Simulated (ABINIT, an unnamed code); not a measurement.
# GeS (Pnma): changed settings of a GW run in ABINIT

A base run on GeS (Pnma), then changed inputs.

Main program and level: ABINIT 10.8.3; PBE and many-body steps on it, plane waves.

## Step 1: The starting structure

The structure is orthorhombic, space group Pnma (No. 62). The conventional cell has a = 10.481 Å, b = 3.646 Å, c = 4.299 Å, α = 90.00°, β = 90.00°, γ = 90.00°. Nearest to Ge lie 3 S at 2.44 to 2.45 Å. Nearest to S lie 3 Ge at 2.44 to 2.45 Å. Farther neighbours and most contacts between anions are not listed.

As a file:

```cif
data_structure
_symmetry_space_group_name_H-M 'Pnma'
_symmetry_Int_Tables_number 62
_cell_length_a 10.4810
_cell_length_b 3.6460
_cell_length_c 4.2990
_cell_angle_alpha 90.000
_cell_angle_beta 90.000
_cell_angle_gamma 90.000
_cell_volume 164.28
loop_
_atom_site_label
_atom_site_type_symbol
_atom_site_symmetry_multiplicity
_atom_site_Wyckoff_symbol
_atom_site_fract_x
_atom_site_fract_y
_atom_site_fract_z
_atom_site_occupancy
Ge1 Ge 4 c 0.12210 0.25000 0.12770 1
S1 S 4 c 0.84950 0.25000 0.50230 1
```

The cell and positions come from the Crystallography Open Database and are kept as given unless a step says otherwise.

## Step 2: Screening, 1×4×4 mesh, 111 bands, screening to 114.3 eV

This step: ABINIT 10.8.3; RPA screening on PBE, plane waves, norm-conserving pseudopotentials.

The RPA dielectric matrix is built and inverted for each q.

Input file run.abi:

```
acell 3*1.0 Angstrom
rprim 
  10.481000000000 0.000000000000 0.000000000000
  0.000000000000 3.646000000000 0.000000000000
  0.000000000000 0.000000000000 4.299000000000
ntypat 2
znucl 32 16
natom 8
typat 1 1 1 1 2 2 2 2
xred 
  0.122100000000 0.250000000000 0.127700000000
  0.377900000000 0.750000000000 0.627700000000
  0.622100000000 0.250000000000 0.372300000000
  0.877900000000 0.750000000000 0.872300000000
  0.849500000000 0.250000000000 0.502300000000
  0.650500000000 0.750000000000 0.002300000000
  0.349500000000 0.250000000000 0.997700000000
  0.150500000000 0.750000000000 0.497700000000
pp_dirpath "pseudos"
pseudos "Ge.upf, S.upf"
ecut 56
ngkpt 1 4 4
nshiftk 1
shiftk 0 0 0
kptopt 1
chksymbreak 0
istwfk *1
occopt 1
irdwfk 1
optdriver 3
nband 111
ecuteps 4.2
inclvkb 2
awtr 1
symchi 1
indata_prefix "in"
outdata_prefix "out"
tmpdata_prefix "tmp"
```

Launch:

```
> OMP_NUM_THREADS=1 mpirun -n 8 abinit run.abi > log
```

The log of the run:

```text
.Version 10.8.3 of ABINIT. v10.8.2 released Aug 2026.

 Symmetries : space group Pn m a (# 62); Bravais oP (primitive ortho.)
[... echo of the input left out ...]
== DATASET  1 ==================================================================
-   mpi_nproc: 8, omp_nthreads: 1 (-1 if OMP is not activated)

--- !DatasetInfo
iteration_state: {dtset: 1, }
dimensions: {natom: 8, nkpt: 9, mband: 111, nsppol: 1, nspinor: 1, nspden: 1, mpw: 22228, }
cutoff_energies: {ecut:  56.0, pawecutdg:  -1.0, }
electrons: {nelect:   1.12000000E+02, charge:   0.00000000E+00, occopt:   1.00000000E+00, tsmear:   1.00000000E-02, }

 SCREENING: Calculation of the susceptibility and dielectric matrices

 Based on a program developped by R.W. Godby, V. Olevano, G. Onida, and L. Reining.
 Incorporated in ABINIT by V. Olevano, G.-M. Rignanese, and M. Torrent.
.Using double precision arithmetic ; gwpc =  8

[... cell and pseudopotentials left out ...]
--------------------------------------------------------------------------------

 ==== K-mesh for the wavefunctions ====
 Number of points in the irreducible wedge :     9
[... list of points left out ...]
 Together with  8 symmetry operations and time-reversal symmetry
 yields    16 points in the full Brillouin Zone.

 ==== Q-mesh for the screening function ====
 Number of points in the irreducible wedge :     9
[... list of points left out ...]
 Together with  8 symmetry operations and time-reversal symmetry
 yields    16 points in the full Brillouin Zone.

 setmesh: FFT mesh size selected  =    90x   30x   36
          total number of points  =        97200

 vcoul_init : cutoff-mode = AUXILIARY_FUNCTION
 q-points for optical limit:   1
     1)      0.000010    0.000020    0.000030

- screening: taking advantage of time-reversal symmetry
- Maximum band index for partially occupied states nbvw = 56
- Remaining bands to be divided among processors   nbcw = 55
- Number of bands treated by each node ~6

 Number of electrons calculated from density =  112.0000; Expected =  112.0000
 average of density, n =  0.101026
 r_s =    1.3320
 omega_plasma =   30.6601 [eV]

 calculating chi0 at frequencies [eV] :
  1    0.000000E+00    0.000000E+00
  2    0.000000E+00    3.066005E+01

--------------------------------------------------------------------------------
  q-point number  1        q = ( 0.000000, 0.000000, 0.000000) [r.l.u.]
--------------------------------------------------------------------------------
[... chi0 elements left out ...]
 For q-point:  0.000010 0.000020 0.000030
  dielectric constant =  11.7602
  dielectric constant without local fields =  13.6592

  Average fulfillment of the sum rule on Im[epsilon] for q-point    1 :     24.95  [%]
[... wings left out ...]
  q-point number  2        q = ( 0.000000, 0.250000, 0.000000) [r.l.u.]
--------------------------------------------------------------------------------
[... chi0 elements left out ...]
  Average fulfillment of the sum rule on Im[epsilon] for q-point    2 :     27.11  [%]

 [... 7 further q-points ...]
```

Wall time 69 s (8 MPI ranks of AMD EPYC 9R45, shared host); peak memory 10 GiB.

Numbers from this step:

```yaml
eps_infinity_with_local_fields_on_this_mesh_along_the_program_s_q_direction: 11.76
the_same_without_local_fields: 13.66
plasma_frequency: 30.66 eV
plane_waves_in_the_screening_matrix: 455
```

Local fields lower ε∞ by 14 %. On a Γ-centred mesh this coarse the value itself is usually too large, while a short band sum pulls it down.

## Step 3: Base

The self-energy is evaluated for the states that the input lists, and the levels follow from it, in one-shot runs by the linearised quasiparticle equation.

This step: G0W0 on PBE, plane waves, norm-conserving pseudopotentials.

run.abi, as its differences from that of step 2:

```diff
@@ -29,8 +29,15 @@
 irdwfk 1
-optdriver 3
+optdriver 4
 nband 111
+gwcalctyp 0
+ecutsigx 56
+symsigma 1
+nkptgw 1
+kptgw 
+  0.0000000000 0.0000000000 0.0000000000
+bdgw 
+  55 58
 ecuteps 4.2
-inclvkb 2
-awtr 1
-symchi 1
+irdscr 1
+ppmodel 1
 indata_prefix "in"
```

The log of the run:

```text
.Version 10.8.3 of ABINIT. v10.8.2 released Aug 2026.

 Symmetries : space group Pn m a (# 62); Bravais oP (primitive ortho.)
[... echo of the input left out ...]
== DATASET  1 ==================================================================
-   mpi_nproc: 8, omp_nthreads: 1 (-1 if OMP is not activated)

--- !DatasetInfo
iteration_state: {dtset: 1, }
dimensions: {natom: 8, nkpt: 9, mband: 111, nsppol: 1, nspinor: 1, nspden: 1, mpw: 22228, }
cutoff_energies: {ecut:  56.0, pawecutdg:  -1.0, }
electrons: {nelect:   1.12000000E+02, charge:   0.00000000E+00, occopt:   1.00000000E+00, tsmear:   1.00000000E-02, }

 SIGMA: Calculation of the GW corrections

 Based on a program developped by R.W. Godby, V. Olevano, G. Onida, and L. Reining.
 Incorporated in ABINIT by V. Olevano, G.-M. Rignanese, and M. Torrent.
.Using double precision arithmetic ; gwpc =  8

[... cell and pseudopotentials left out ...]
--------------------------------------------------------------------------------

 ==== K-mesh for the wavefunctions ====
 Number of points in the irreducible wedge :     9
[... list of points left out ...]
 Together with  8 symmetry operations and time-reversal symmetry
 yields    16 points in the full Brillouin Zone.

 ==== Q-mesh for screening function ====
 Number of points in the irreducible wedge :     9
[... list of points left out ...]
 Together with  8 symmetry operations and time-reversal symmetry
 yields    16 points in the full Brillouin Zone.

 vcoul_init : cutoff-mode = AUXILIARY_FUNCTION
 q-points for optical limit:   1
     1)      0.000010    0.000020    0.000030
 setmesh: FFT mesh size selected  =   144x   50x   60
          total number of points  =       432000

 Number of electrons calculated from density =  112.0000; Expected =  112.0000
 average of density, n =  0.101026
 r_s =    1.3320
 omega_plasma =   30.6601 [eV]

 === KS Band Gaps ===
  >>>> For spin  1
   Minimum direct gap =   1.1304 [eV], located at k-point      :   0.0000  0.0000  0.0000
   Fundamental gap    =   1.1304 [eV], Top of valence bands at :   0.0000  0.0000  0.0000
                                       Bottom of conduction at :   0.0000  0.0000  0.0000
 SIGMA fundamental parameters:
 PLASMON POLE MODEL  1
 number of plane-waves for SigmaX                22179
 number of plane-waves for SigmaC and W            455
 number of plane-waves for wavefunctions         22179
 number of bands                                   111
 number of independent spin polarizations            1
 number of spinorial components                      1
 number of k-points in IBZ                           9
 number of q-points in IBZ                           9
 number of symmetry operations                       8
 number of k-points in BZ                           16
 number of q-points in BZ                           16
 number of frequencies for dSigma/dE                 9
 frequency step for dSigma/dE [eV]                0.25
 number of omega for Sigma on real axis              0
 max omega for Sigma on real axis  [eV]           0.00
 zcut for avoiding poles [eV]                     0.10

 EPSILON^-1 parameters (SCR file):
 dimension of the eps^-1 matrix on file            455
 dimension of the eps^-1 matrix used               455
 number of plane-waves for wavefunctions         22179
 number of bands                                   111
 number of q-points in IBZ                           9
 number of frequencies                               2
 number of real frequencies                          1
 number of imag frequencies                          1

 matrix elements of self-energy operator (all in [eV])

 Perturbative Calculation

--- !SelfEnergy_ee
iteration_state: {dtset: 1, }
kpoint     : [   0.000,    0.000,    0.000, ]
spin       : 1
KS_gap     :    1.130
QP_gap     :    1.708
Delta_QP_KS:    0.577
data: !SigmaeeData |
     Band     E0 <VxcDFT>   SigX SigC(E0)      Z dSigC/dE  Sig(E)    E-E0       E
       55   4.585 -12.822 -15.084   2.484   0.776  -0.289 -12.650   0.173   4.758
       56   5.425 -13.493 -15.301   2.211   0.778  -0.285 -13.179   0.314   5.739
       57   6.555 -11.378  -7.293  -2.968   0.798  -0.253 -10.487   0.891   7.447
       58   8.006 -11.106  -6.967  -3.029   0.800  -0.250 -10.218   0.888   8.894

== END DATASET(S) ==============================================================
================================================================================

 -outvars: echo values of variables after computation  --------
           etotal      0.0000000000E+00
            nband         111
             nkpt           9
          spgroup          62
 [... the other variables as echoed above ...]

 Calculation completed.
```

Wall time 8.2 s (8 MPI ranks); peak memory 4 GiB.

Numbers from this step:

```
G0W0 gap on the points computed              : 1.708 eV
starting gap on the mesh                     : 1.130 eV
k of the valence top                         : 0, 0, 0
k of the conduction bottom                   : 0, 0, 0
Z at the valence top                         : 0.778
Z at the conduction bottom                   : 0.798
least direct G0W0 gap on the computed points : 1.708 eV
```

The gap on the mesh goes from 1.13 eV to 1.71 eV, a correction of +0.58 eV.

## Step 4: Exchange cutoff

run.abi, as its differences from that of step 3:

```diff
@@ -32,3 +32,3 @@
 gwcalctyp 0
-ecutsigx 56
+ecutsigx 8.4
 symsigma 1
```

The log of the run:

```text
.Version 10.8.3 of ABINIT. v10.8.2 released Aug 2026.

 Symmetries : space group Pn m a (# 62); Bravais oP (primitive ortho.)
[... echo of the input left out ...]
== DATASET  1 ==================================================================
-   mpi_nproc: 8, omp_nthreads: 1 (-1 if OMP is not activated)

--- !DatasetInfo
iteration_state: {dtset: 1, }
dimensions: {natom: 8, nkpt: 9, mband: 111, nsppol: 1, nspinor: 1, nspden: 1, mpw: 22228, }
cutoff_energies: {ecut:  56.0, pawecutdg:  -1.0, }
electrons: {nelect:   1.12000000E+02, charge:   0.00000000E+00, occopt:   1.00000000E+00, tsmear:   1.00000000E-02, }

 SIGMA: Calculation of the GW corrections

 Based on a program developped by R.W. Godby, V. Olevano, G. Onida, and L. Reining.
 Incorporated in ABINIT by V. Olevano, G.-M. Rignanese, and M. Torrent.
.Using double precision arithmetic ; gwpc =  8

[... cell and pseudopotentials left out ...]
--------------------------------------------------------------------------------

 ==== K-mesh for the wavefunctions ====
 Number of points in the irreducible wedge :     9
[... list of points left out ...]
 Together with  8 symmetry operations and time-reversal symmetry
 yields    16 points in the full Brillouin Zone.

 ==== Q-mesh for screening function ====
 Number of points in the irreducible wedge :     9
[... list of points left out ...]
 Together with  8 symmetry operations and time-reversal symmetry
 yields    16 points in the full Brillouin Zone.

 vcoul_init : cutoff-mode = AUXILIARY_FUNCTION
 q-points for optical limit:   1
     1)      0.000010    0.000020    0.000030
 setmesh: FFT mesh size selected  =    96x   36x   40
          total number of points  =       138240

 Number of electrons calculated from density =  112.0000; Expected =  112.0000
[...]
number of k-points in IBZ                           9
 number of q-points in IBZ                           9
 number of symmetry operations                       8
 number of k-points in BZ                           16
 number of q-points in BZ                           16
 number of frequencies for dSigma/dE                 9
 frequency step for dSigma/dE [eV]                0.25
 number of omega for Sigma on real axis              0
 max omega for Sigma on real axis  [eV]           0.00
 zcut for avoiding poles [eV]                     0.10

 EPSILON^-1 parameters (SCR file):
 dimension of the eps^-1 matrix on file            455
 dimension of the eps^-1 matrix used               455
 number of plane-waves for wavefunctions         22179
 number of bands                                   111
 number of q-points in IBZ                           9
 number of frequencies                               2
 number of real frequencies                          1
 number of imag frequencies                          1

 matrix elements of self-energy operator (all in [eV])

 Perturbative Calculation

--- !SelfEnergy_ee
iteration_state: {dtset: 1, }
kpoint     : [   0.000,    0.000,    0.000, ]
spin       : 1
KS_gap     :    1.130
QP_gap     :    1.851
Delta_QP_KS:    0.720
data: !SigmaeeData |
     Band     E0 <VxcDFT>   SigX SigC(E0)      Z dSigC/dE  Sig(E)    E-E0       E
       55   4.585 -12.822 -14.791   2.484   0.776  -0.289 -12.422   0.400   4.985
       56   5.425 -13.493 -14.913   2.211   0.778  -0.285 -12.877   0.616   6.041
       57   6.555 -11.378  -6.736  -2.968   0.798  -0.253 -10.042   1.336   7.892
       58   8.006 -11.106  -6.547  -3.029   0.800  -0.250  -9.882   1.224   9.230

== END DATASET(S) ==============================================================
================================================================================

 -outvars: echo values of variables after computation  --------
           etotal      0.0000000000E+00
            nband         111
             nkpt           9
          spgroup          62
 [... the other variables as echoed above ...]

 Calculation completed.
```

Run time: 7.5 s. Hardware: 8 MPI ranks; peak memory 4.1 GiB.

This step gave:

* G0W0 gap on the points computed: 1.851 eV
* starting gap on the mesh: 1.130 eV
* k of the valence top: 0, 0, 0
* k of the conduction bottom: 0, 0, 0
* Z at the valence top: 0.778
* Z at the conduction bottom: 0.798
* least direct G0W0 gap on the computed points: 1.851 eV

## Step 5: Contour deformation on a plasmon-pole file

run.abi, as its differences from that of step 4:

```diff
@@ -31,4 +31,4 @@
 nband 111
-gwcalctyp 0
-ecutsigx 8.4
+gwcalctyp 2
+ecutsigx 56
 symsigma 1
@@ -41,3 +41,2 @@
 irdscr 1
-ppmodel 1
 indata_prefix "in"
```

The log of the run:

```text
.Version 10.8.3 of ABINIT. v10.8.2 released Aug 2026.

 Symmetries : space group Pn m a (# 62); Bravais oP (primitive ortho.)
================================================================================
 Values of the parameters that define the memory need of the present run
     intxc =       0    ionmov =       0      iscf =       7    lmnmax =       6
     lnmax =       6     mgfft =     135  mpssoang =       3    mqgrid =    6673
     natom =       8  nloc_mem =       1    nspden =       1   nspinor =       1
    nsppol =       1      nsym =       8    n1xccc =    2501    ntypat =       2
    occopt =       1   xclevel =       2
-    mband =         111        mffmem =           1         mkmem =           2
       mpw =       22228          nfft =      388800          nkpt =           9
================================================================================
  Rough estimation (10% accuracy) of disk space for files :
================================================================================

--------------------------------------------------------------------------------
------------- Echo of variables that govern the present computation ------------
--------------------------------------------------------------------------------
 -outvars: echo values of preprocessed input variables --------
            acell      1.8897261259E+00  1.8897261259E+00  1.8897261259E+00 Bohr

             bdgw          55      58
      chksymbreak           0
             ecut      5.60000000E+01 Hartree
          ecuteps      4.20000000E+00 Hartree
         ecutsigx      5.60000000E+01 Hartree
          ecutwfn      5.60000000E+01 Hartree
-          fftalg         312
        gwcalctyp           2
           irdscr           1
           irdwfk           1

[...]
setmesh: FFT mesh size selected  =   144x   50x   60
          total number of points  =       432000

 Number of electrons calculated from density =  112.0000; Expected =  112.0000
 average of density, n =  0.101026
 r_s =    1.3320
 omega_plasma =   30.6601 [eV]

 === KS Band Gaps ===
  >>>> For spin  1
   Minimum direct gap =   1.1304 [eV], located at k-point      :   0.0000  0.0000  0.0000
   Fundamental gap    =   1.1304 [eV], Top of valence bands at :   0.0000  0.0000  0.0000
                                       Bottom of conduction at :   0.0000  0.0000  0.0000
 SIGMA fundamental parameters:
 CONTOUR DEFORMATION
 number of plane-waves for SigmaX                22179
 number of plane-waves for SigmaC and W            455
 number of plane-waves for wavefunctions         22179
 number of bands                                   111
 number of independent spin polarizations            1
 number of spinorial components                      1
 number of k-points in IBZ                           9
 number of q-points in IBZ                           9
 number of symmetry operations                       8
 number of k-points in BZ                           16
 number of q-points in BZ                           16
 number of frequencies for dSigma/dE                 9
 frequency step for dSigma/dE [eV]                0.25
 number of omega for Sigma on real axis              0
 max omega for Sigma on real axis  [eV]           0.00
 zcut for avoiding poles [eV]                     0.10

 EPSILON^-1 parameters (SCR file):
 dimension of the eps^-1 matrix on file            455
 dimension of the eps^-1 matrix used               455
 number of plane-waves for wavefunctions         22179
 number of bands                                   111
 number of q-points in IBZ                           9
 number of frequencies                               2
 number of real frequencies                          1
 number of imag frequencies                          1

 matrix elements of self-energy operator (all in [eV])

 Perturbative Calculation

--- !ERROR
message: |
    Fatal error

--- !ERROR
message: |
    Fatal error

--- from the log ---
Fatal error
```

The job ended after 5.4 s (8 MPI ranks; peak memory 1.1 GiB).

The run stopped with an error after 5.4 s.

The fault put into this input: contour deformation on a plasmon-pole file.

## Step 6: Side by side

Times are wall times on 8 MPI ranks of AMD EPYC 9R45, shared host, good to a factor of about two. A run's time includes the screening step that it read.

```csv
run,mesh,bands,screening cutoff (eV),DFT gap (eV),gap on the mesh (eV),direct (eV),ε∞ used,time
base,1×4×4,111,114.3,1.130,1.708,1.708,11.76,78 s
exchange cutoff,1×4×4,111,114.3,1.130,1.851,1.851,11.76,77 s
```

## Step 7: What came out

| Item | Value |
| --- | --- |
| base | 1.708 eV |
| exchange cutoff | 1.851 eV |
| known limits | not at the basis limit; no spin-orbit coupling; coarse k mesh |

**Reading.** Exchange cutoff: +0.143 eV against base (keys changed: ecutsigx). Bands and cutoff are finite, so the gap is not at the basis limit. The miss can reach some tenths of an eV and take either sign; the mesh is an error of its own. In the G0W0 runs levels were corrected at 1 k point alone, so a gap called «on the mesh» is the least over those, and an edge elsewhere would be missed. The 1×4×4 mesh is coarse for this cell, which bears on the long-range parts of exchange and screening. The many-body steps are scalar-relativistic: spin-orbit coupling is not in them.

[Paths, hosts, dates, memory and timing lines, banners, echoed tables and standing remarks are left out of the program output.]

[Logs are printed without paths, hosts, clocks, repeated set-up lines and the standing remarks that a program may print on its own settings, such as how far it seeks lower states.]

[Runs of the session that timed out or met a known fault of the program may be left out.]

[Hosts, paths, dates, database ids (printed as entryN), source tags and the programs' standing remarks are cut or masked in the printed files.]

[G0W0 gaps are taken among the corrected bands and points alone; a level outside them can change the order at an edge.]

[Where the unnamed code stands beside ABINIT at settings called matched, ABINIT's density can come from a denser mesh and the files from another edition; pairs whose starting gaps differed by over 0.03 eV were left out, so agreement reads better than it is.]
